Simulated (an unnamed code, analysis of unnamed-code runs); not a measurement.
# Charge state +1 of V_S (F centre) in MgS (Fm-3m)

How does the lattice of MgS (Fm-3m) respond to V_S (F centre) at charge +1, and which states lie at the filling edge? The model is a cell of 64 host atoms with 1 S taken out.

Method: plane-wave PAW DFT, PBE; relaxation and single points of a defect supercell at fixed charge in a uniform background, in the unnamed code.

## (1) Starting point

The cell holds 63 atoms: 32 Mg and 31 S. Its edges and angles: a = 10.459 Å, b = 10.459 Å, c = 10.459 Å, α = 90.0°, β = 90.0°, γ = 90.0°. It derives from MgS (space group Fm-3m). Nearest the centre at fractional (0.250, 0.500, 0.500): Mg28 at 2.61 Å, Mg27 at 2.61 Å, Mg12 at 2.61 Å, Mg19 at 2.61 Å, Mg25 at 2.61 Å, Mg56 at 2.61 Å, S31 at 3.70 Å, S14 at 3.70 Å. The cell carries charge +1.

As a file:

```xyz
63
Lattice="10.4588 0.0000 0.0000 0.0000 10.4588 0.0000 0.0000 0.0000 10.4588" Properties=species:S:1:pos:R:3 pbc="T T T"
Mg    0.0000    0.0000    0.0000
Mg    0.0000    2.6147    2.6147
Mg    2.6147    0.0000    2.6147
Mg    2.6147    2.6147    0.0000
S     0.0000    0.0000    2.6147
S     0.0000    2.6147    0.0000
S     2.6147    0.0000    0.0000
S     2.6147    2.6147    2.6147
Mg    0.0000    0.0000    5.2294
Mg    0.0000    2.6147    7.8441
Mg    2.6147    0.0000    7.8441
Mg    2.6147    2.6147    5.2294
S     0.0000    0.0000    7.8441
S     0.0000    2.6147    5.2294
S     2.6147    0.0000    5.2294
S     2.6147    2.6147    7.8441
Mg    0.0000    5.2294    0.0000
Mg    0.0000    7.8441    2.6147
Mg    2.6147    5.2294    2.6147
Mg    2.6147    7.8441    0.0000
S     0.0000    5.2294    2.6147
S     0.0000    7.8441    0.0000
S     2.6147    5.2294    0.0000
S     2.6147    7.8441    2.6147
Mg    0.0000    5.2294    5.2294
Mg    0.0000    7.8441    7.8441
Mg    2.6147    5.2294    7.8441
Mg    2.6147    7.8441    5.2294
S     0.0000    5.2294    7.8441
S     0.0000    7.8441    5.2294
S     2.6147    7.8441    7.8441
Mg    5.2294    0.0000    0.0000
Mg    5.2294    2.6147    2.6147
Mg    7.8441    0.0000    2.6147
Mg    7.8441    2.6147    0.0000
S     5.2294    0.0000    2.6147
S     5.2294    2.6147    0.0000
S     7.8441    0.0000    0.0000
S     7.8441    2.6147    2.6147
Mg    5.2294    0.0000    5.2294
Mg    5.2294    2.6147    7.8441
Mg    7.8441    0.0000    7.8441
Mg    7.8441    2.6147    5.2294
S     5.2294    0.0000    7.8441
S     5.2294    2.6147    5.2294
S     7.8441    0.0000    5.2294
S     7.8441    2.6147    7.8441
Mg    5.2294    5.2294    0.0000
Mg    5.2294    7.8441    2.6147
Mg    7.8441    5.2294    2.6147
Mg    7.8441    7.8441    0.0000
S     5.2294    5.2294    2.6147
S     5.2294    7.8441    0.0000
S     7.8441    5.2294    0.0000
S     7.8441    7.8441    2.6147
Mg    5.2294    5.2294    5.2294
Mg    5.2294    7.8441    7.8441
Mg    7.8441    5.2294    7.8441
Mg    7.8441    7.8441    5.2294
S     5.2294    5.2294    7.8441
S     5.2294    7.8441    5.2294
S     7.8441    5.2294    5.2294
S     7.8441    7.8441    7.8441
```

Known beforehand: the electronic dielectric constant, 5.41, and the static one, 16.34, from a response run on this crystal (DFPT, PBE) at that run's own cell.

The cell's shortest repeat is 10.5 Å.

The run is spin-polarised, with the moment locked to 1 μB.

## (2) Relaxation, PBE

Random displacements of about 0.05 Å break the site symmetry at the start, so that the relaxation can reach a distorted minimum if there is one. Forces are taken at the zone centre alone. The cell holds 1 electron fewer than the neutral one, with a uniform background that keeps it neutral on the whole. The electron count is odd, so at least one spin is unpaired; this run locks the moment at 1 μB.

Input file qp1_M1.relax_smeared/input.yaml:

```yaml
crystal:
  lattice:
    - [5.22942281, 0.0, 0.0]
    - [0.0, 5.22942281, 0.0]
    - [0.0, 0.0, 5.22942281]
  atoms:
    - { symbol: Mg, position: [0.0, 0.0, 0.0] }
    - { symbol: Mg, position: [0.0, 0.5, 0.5] }
    - { symbol: Mg, position: [0.5, 0.0, 0.5] }
    - { symbol: Mg, position: [0.5, 0.5, 0.0] }
    - { symbol: S, position: [0.0, 0.0, 0.5] }
    - { symbol: S, position: [0.0, 0.5, 0.0] }
    - { symbol: S, position: [0.5, 0.0, 0.0] }
    - { symbol: S, position: [0.5, 0.5, 0.5] }
  supercell: [2, 2, 2]
  defects: [{ vacancy: 30 }]
total_charge: 1
basis:
  ecutwfc: 420
  xc_grid: 2
hamiltonian:
  xc: pbe
kpoints:
  mp_grid: { grid: [1, 1, 1] }
magnetization:
  spin_polarized: true
  initial_magnetization: 1
  spin_locking: { lock_magnetization: hard }
scf:
  occupations: { method: fermi_dirac, width: 0.01 }
  max_iter: 80
output:
  forces: true
  charged_corrections: { epsilon: 5.41, static_epsilon: 16.34 }
relax:
  f_tol: 0.01
  max_steps: 80
  random_displacement: { amplitude: 0.05, seed: 7 }
checkpoint:
  write: "../qp1_M1.relax_smeared.run"
  compress: false
  write_wavefunctions: true
  write_every: 100000
```

Run with:

```console
$ dft run input.yaml --threads 4 --pin off --max-ram 7536MiB --backend cpu --events-out ev --progress --plain --runs-dir out
```

Numbers of over 12 decimals in the logs are rounded to 6 here.

Log:

```text
[... repeated set-up lines and file paths are left out, and long positions are rounded to six places ...]
Engine: dft, x86_64-unknown-linux-gnu
Pseudopotentials: kind: paw
Pseudopotential: Mg, paw, valence charge 10, recommended cutoff 420 eV (normal), Mg.paw
Pseudopotential: S, paw, valence charge 6, recommended cutoff 420 eV (normal), S.paw
Functional definition: PBE
  parameter kappa = 0.804
  parameter beta = 0.066725
  exchange = pbe_x(kappa = kappa, mu = beta*pi^2/3)
  correlation = pbe_c(beta = beta)
Crystal: 63 atoms, lattice volume = 1144.066 Å³
Basis set: ecut = 420 eV, 22335 PW (Γ), exchange–correlation on 144×144×144 points (8 copies of the dense FFT grid, shifted against one another)
Bands: 316, of which v1, the nominal top of the filled ones, is band 253 counted from 1 (252 counted from 0)
Symmetry: 1 space group operations
k-points: 1
Non-local potential: Mg, projectors of the file, l = 0: 3, l = 1: 2, l = 2: 1
Non-local potential: S, projectors of the file, l = 0: 2, l = 1: 2, l = 2: 2
PAW form: soft (Blöchl's): semilocal exchange-correlation on the pseudo side does not see the compensation charge
PAW one-centre angular grid: Mg, 110 points (default); XC on 64 Gauss nodes
PAW one-centre angular grid: S, 110 points (default); XC on 64 Gauss nodes
Initial density: superposition of atomic densities (chi_scale 0.1, normalization cell, long waves kept (reshape's long-wave potential 0.18 eV rms))
Starting moments: Σ|m| = 1 μB on 63 of 63 sites
Initial wavefunctions: pseudopotential atomic-orbital guess
Functional: x = pbe(κ = 0.804, μ = 0.219515), c = pbe(β = 0.066725)
iter 1 solved again at ethr=2.27e-3 eV; its pass at ethr=3.10e-3 eV (dr2=1.15e1 eV) is discarded
SCF iter   1: F=—  HF=-89620.683895 eV  |F-HF|=—  |Δ(HF+E_count)|=         —  Δρ=2.03e-2 (↑1.81e-2 ↓2.03e-2)  dr2=1.15e1  dr2_m=3.76e-2  M=1.000 μB ∫|m|=1.008 μB  β_m=0.30  ethr=2.27e-3  ⟨swp⟩=16.0  Hψ=5619  notcnv=0  defer=10
preconditioner: auto → Resta (q_TF=auto, 2.381 Å⁻¹)  ε∞=3.9  [insulator: Δε(μ)=1.350 eV  Ē_g=10.106 eV  σ=0.010 eV  W_gap=1.00  n_scr=250 (ndim 8)  ℏωp=17.3 eV  f_vac=0.000  D(μ)=0.00/eV (n_scr^D=0)  ε∞_Penn≈3.9]
spin=Collinear: Resta preconditioning applied to the charge; magnetization (m = ρ↑ − ρ↓) channel mixes plain (no charge-response kernel on spin).
SCF iter   2: F=—  HF=-89619.577029 eV  |F-HF|=—  |Δ(HF+E_count)|=    1.11e0  Δρ=1.42e-2 (↑1.27e-2 ↓1.42e-2)  dr2=5.73e0  dr2_m=2.13e-2  M=1.000 μB ∫|m|=1.015 μB  β_m=0.63  ethr=2.27e-3  ⟨swp⟩=2.0  Hψ=740  notcnv=0  defer=91
SCF iter   3: F=—  HF=-89619.814649 eV  |F-HF|=—  |Δ(HF+E_count)|=   2.38e-1  Δρ=1.98e-3 (↑1.92e-3 ↓1.98e-3)  dr2=1.35e-1  dr2_m=4.89e-4  M=1.000 μB ∫|m|=1.062 μB  β_m=0.77  ethr=1.13e-3  ⟨swp⟩=3.0  Hψ=972  notcnv=0  defer=107
SCF iter   4: F=—  HF=-89619.922765 eV  |F-HF|=—  |Δ(HF+E_count)|=   1.08e-1  Δρ=3.21e-4 (↑3.15e-4 ↓3.21e-4)  dr2=3.15e-3  dr2_m=1.28e-5  M=1.000 μB ∫|m|=1.068 μB  β_m=0.88  ethr=2.67e-5  ⟨swp⟩=3.5  Hψ=889  notcnv=0  defer=116
SCF iter   5: F=—  HF=-89619.926149 eV  |F-HF|=—  |Δ(HF+E_count)|=   3.38e-3  Δρ=8.02e-5 (↑7.87e-5 ↓8.02e-5)  dr2=3.42e-4  dr2_m=2.49e-7  M=1.000 μB ∫|m|=1.067 μB  β_m=0.90  ethr=6.23e-7  ⟨swp⟩=2.5  Hψ=777  notcnv=0  defer=116
SCF iter   6: F=—  HF=-89619.927105 eV  |F-HF|=—  |Δ(HF+E_count)|=   9.56e-4  Δρ=1.72e-5 (↑1.72e-5 ↓1.72e-5)  dr2=1.50e-5  dr2_m=2.15e-8  M=1.000 μB ∫|m|=1.066 μB  β_m=0.95  ethr=6.78e-8  ⟨swp⟩=2.0  Hψ=842  notcnv=0  defer=116
SCF iter   7: F=-89619.927123 eV  HF=-89619.927123 eV  |F-HF|=4.55e-7  |Δ(HF+E_count)|=   1.80e-5  Δρ=4.99e-6 (↑4.89e-6 ↓4.99e-6)  dr2=1.24e-6  dr2_m=1.17e-9  M=1.000 μB ∫|m|=1.066 μB  ethr=4.95e-10  ⟨swp⟩=4.0  Hψ=1808  notcnv=0
SCF 1 converged in 7 iterations: F = -89619.927123 eV  dr2 = 1.24e-6
  greatest PAW one-centre occupation: 1.000 electrons in one spin orbital (limit 2), on the Mg atom at site 16 (counted from 0), in its partial waves of l = 0
relax step   1: F+E_penalty+E_count = -89619.92712334 eV  Δ(F+E_penalty+E_count) = +0.000e0 eV  max|allowed force component| = 7.498e-1 eV/Å  Δτ_max = 0.0000 Å  (7 SCF iters, dr2 threshold 2.50e-6 eV, accepted)
[... the SCF cycles and remarks between the steps are left out from here to the last step ...]
relax step   2: F+E_penalty+E_count = -89620.49931541 eV  Δ(F+E_penalty+E_count) = -5.722e-1 eV  max|allowed force component| = 2.859e-1 eV/Å  Δτ_max = 0.1752 Å  (5 SCF iters, dr2 threshold 3.51e-5 eV, accepted)
relax step   3: F+E_penalty+E_count = -89620.63529993 eV  Δ(F+E_penalty+E_count) = -1.360e-1 eV  max|allowed force component| = 1.936e-2 eV/Å  Δτ_max = 0.0682 Å  (6 SCF iters, dr2 threshold 5.11e-6 eV, accepted)
SCF iter   1: F=—  HF=-89620.634859 eV  |F-HF|=—  |Δ(HF+E_count)|=         —  Δρ=1.03e-4 (↑9.06e-5 ↓1.03e-4)  dr2=2.58e-4  dr2_m=9.99e-7  M=1.000 μB ∫|m|=1.068 μB  β_m=0.30  ethr=7.08e-7  ⟨swp⟩=6.0  Hψ=1925  notcnv=0  defer=116
SCF iter   2: F=—  HF=-89620.634837 eV  |F-HF|=—  |Δ(HF+E_count)|=   2.25e-5  Δρ=7.41e-5 (↑6.45e-5 ↓7.41e-5)  dr2=1.24e-4  dr2_m=5.71e-7  M=1.000 μB ∫|m|=1.068 μB  β_m=0.65  ethr=5.10e-8  ⟨swp⟩=1.0  Hψ=728  notcnv=0  defer=116
SCF iter   3: F=—  HF=-89620.634842 eV  |F-HF|=—  |Δ(HF+E_count)|=   5.10e-6  Δρ=6.68e-6 (↑6.68e-6 ↓6.65e-6)  dr2=1.71e-6  dr2_m=6.37e-9  M=1.000 μB ∫|m|=1.068 μB  β_m=0.77  ethr=2.46e-8  ⟨swp⟩=2.0  Hψ=1012  notcnv=0  defer=116
SCF iter   4: F=—  HF=-89620.635604 eV  |F-HF|=—  |Δ(HF+E_count)|=   7.62e-4  Δρ=1.71e-6 (↑1.59e-6 ↓1.71e-6)  dr2=1.53e-7  dr2_m=2.56e-10  M=1.000 μB ∫|m|=1.068 μB  β_m=0.88  ethr=3.39e-10  ⟨swp⟩=2.0  Hψ=995  notcnv=0  defer=116
SCF iter   5: F=-89620.635604 eV  HF=-89620.635604 eV  |F-HF|=1.11e-9  |Δ(HF+E_count)|=   2.24e-8  Δρ=2.54e-7 (↑2.34e-7 ↓2.54e-7)  dr2=5.19e-9  dr2_m=2.28e-11  M=1.000 μB ∫|m|=1.068 μB  ethr=1.98e-11  ⟨swp⟩=3.0  Hψ=1586  notcnv=0
SCF 4 converged in 5 iterations: F = -89620.635604 eV  dr2 = 5.19e-9
relax step   4: F+E_penalty+E_count = -89620.63560401 eV  Δ(F+E_penalty+E_count) = -3.041e-4 eV  max|allowed force component| = 8.568e-4 eV/Å  Δτ_max = 0.0043 Å  (5 SCF iters, accepted)
NSCF: frozen V_eff on 1 k-points
the band table was solved once a step of the walk had ended and its energy, with any forces and stress, was formed, with the checks that follow a solve (2581 applications of the Hamiltonian). They found nothing against the state; [...]
SCF converged after 5 iterations
Magnetization: 1.0000 μB (253.0000 up, 252.0000 down)
Absolute magnetization: 1.0680 μB (∫|ρ↑−ρ↓|, with the PAW one-centre terms)
Spin contamination: 0.0030 ħ² per cell (⟨S²⟩ above its minimum at these occupations)
Per-site moments (μB) at R_I (Å): [(0.000686354, 1.076549), (0.00129519, 1.077376), (0.00390177, 1.075404), [... 60 left out ...]
Free energy (F): -89620.635604 eV
Harris-Foulkes:  -89620.635604 eV  (|F-HF|=1.11e-9)
Internal energy: -89620.635604 eV  (E = F + TS)
E sigma→0 (E₀):  -89620.635604 eV
Fermi energy:    7.767320 (↑ 8.107817, ↓ 7.101904) eV
--- Per-component energies (eV) ---
  E_band       = -10789.932002
  E_kinetic    = 5801.031175
  E_local      = -54069.144486  (includes V_loc(G=0)·N_el)
  E_nonlocal   = 3918.285717
  E_hartree    = 19297.127513
  E_xc         = -3974.850705
  E_vxc        = -3956.695114  (∫ρ·V_xc dr)
  E_paw        = -27980.597053  (= ΣΔE_a)
  E_vpaw       = -1077.663287  (= ΣTr[D̂ρ^β])
  E_aug_tail   = -0.000043  (compensation charges beyond the density's cutoff)
  E_ewald      = -32612.487723
  E_smearing   = -0.000000  (= −TS)
  E_closure    = -0.000000  (closes the sum)
  E_deformation_potential = 13.091500  (in the stress; not in F)
  Σ components = -89620.635604   (vs F -89620.635604, Δ=0.00e0)
--- Forces (eV/Å), atoms counted from 1 ---
  atom   1  Mg    -0.00085863     0.00017697    -0.00009332
  atom   2  Mg    -0.00003731    -0.00018336     0.00010365
  [... 5 atoms left out ...]
  atom   8  S     -0.00010725    -0.00037936    -0.00024228
  [... 3 atoms left out ...]
  atom  12  Mg     0.00005255     0.00014746     0.00036437
  [... 1 atom left out ...]
  atom  14  S      0.00005226    -0.00031613     0.00006575
  [... 4 atoms left out ...]
  atom  19  Mg     0.00027274    -0.00011987    -0.00013074
  [... 4 atoms left out ...]
  atom  24  S      0.00010516     0.00018739    -0.00013377
  atom  25  Mg     0.00011641     0.00032945     0.00021052
  [... 1 atom left out ...]
  atom  27  Mg     0.00018039     0.00030896    -0.00081881
  atom  28  Mg     0.00022522    -0.00045099    -0.00011543
  [... 2 atoms left out ...]
  atom  31  S     -0.00007626     0.00047556     0.00052510
  [... 24 atoms left out ...]
  atom  56  Mg    -0.00036361     0.00033011     0.00010863
  [... 7 atoms left out ...]
  max |Σ_I F_I| component: 1.79e-4 eV/Å
--- Charged-cell corrections in eV (Makov–Payne, q = +1.000 e, ε = 16.340) ---
  F (periodic)     = -89620.635604  (uncorrected; the corrections below are reported, never added to it)
  E_corr1          = +0.119534  (monopole, q²α_M/2εL)
  F Makov-Payne    = -89620.516070  (F + E_corr1; no measured alignment; for a localised charge, not one spread in a band: unchecked)
  no potential alignment in this run, which stands beside a crystal: run the host's input off dft write-host-input, and read the two finished runs by dft place-levels (neither reads a slab, a wire or a sheet, whose cell leaves a vacuum)
--- Band table (eV) ---
  k-point 0 ↑: bands = ["-68.7544", "-68.7543", "-68.7543", "-68.7542", [... 308 left out ...] "13.5944", "13.6813", "13.6813", "13.6814"]
  k-point 0 ↓: bands = ["-68.7478", "-68.7477", "-68.7477", "-68.7476", [... 308 left out ...] "13.6042", "13.6909", "13.6909", "13.6910"]
--- Relaxed structure (4 steps of the walk, 4 accepted, 0 SCFs on fresh bases) ---
  F+E_penalty+E_count = -89620.63560401 eV   max|allowed force component| = 8.568e-4 eV/Å
  atoms:
    - { symbol: Mg, position: [-5.383726082812592e-5, -0.000601, -0.000112] }
    - { symbol: Mg, position: [0.000126, 0.249143, 0.249599] }
    [... 5 atoms left out ...]
    - { symbol: S, position: [0.250405, 0.252910, 0.253376] }
    [... 3 atoms left out ...]
    - { symbol: Mg, position: [0.250400, 0.240137, 0.499868] }
    [... 1 atom left out ...]
    - { symbol: S, position: [0.003883, 0.252901, 0.499875] }
    [... 4 atoms left out ...]
    - { symbol: Mg, position: [0.250396, 0.499421, 0.240626] }
    [... 4 atoms left out ...]
    - { symbol: S, position: [0.250404, 0.745925, 0.253377] }
    - { symbol: Mg, position: [-0.008875, 0.499406, 0.499885] }
    [... 1 atom left out ...]
    - { symbol: Mg, position: [0.250398, 0.499402, 0.759198] }
    - { symbol: Mg, position: [0.250395, 0.758707, 0.499888] }
    [... 2 atoms left out ...]
    - { symbol: S, position: [0.250409, 0.745906, 0.746387] }
    [... 24 atoms left out ...]
    - { symbol: Mg, position: [0.509692, 0.499403, 0.499879] }
    [... 7 atoms left out ...]
```

Wall time 25 s (4 threads of Intel Xeon 6975P-C (Granite Rapids), shared host); peak memory 2.2 GiB.

Step by step:

```
step  energy less that of the first step (eV)  largest force component (eV/Å)
   1                                   0.0000                          0.7498
   2                                  -0.5722                          0.2859
   3                                  -0.7082                          0.0194
   4                                  -0.7085                          0.0009
```

The atoms that moved most (Å, from the sites as typed, ahead of the random displacement, the mean shift of all atoms taken out):

```
atom      dx      dy      dz  length
Mg27   0.000   0.000   0.097   0.097
Mg28   0.000   0.097   0.000   0.097
Mg56   0.097   0.000   0.000   0.097
Mg25  -0.097   0.000   0.000   0.097
Mg12   0.000  -0.097   0.000   0.097
Mg19   0.000   0.000  -0.097   0.097
 S16   0.000   0.037  -0.037   0.052
 S61  -0.037  -0.037   0.000   0.052
```

The largest force component ends at 0.0009 eV/Å, within the tolerance of 0.01 eV/Å. The energy fell by 0.71 eV, counted from the randomly displaced start.

The atoms nearest to the centre after the run:

```
atom  distance (Å)
Mg28         2.706
Mg25         2.708
Mg27         2.711
Mg19         2.713
Mg56         2.716
Mg12         2.718
 S30         3.639
 S31         3.641
 S29         3.642
 S24         3.643
 S21         3.644
 S61         3.645
 S14         3.648
 S60         3.648
 S16         3.649
 S52         3.650
```

(Part 1 of 2 ends here.)

[Logs are printed without paths, hosts, clocks, repeated set-up lines and the standing remarks that a program may print on its own settings, such as how far it seeks lower states.]

[Hosts, paths, dates, database ids (printed as entryN), source tags and the programs' standing remarks are cut or masked in the printed files.]

[A defect's name tells the site on which it was built; relaxed atoms can leave that site.]

[For some hosts the program warned that the k-mesh of the response run may be too coarse for force constants and the static dielectric constant; such warnings are not shown here.]
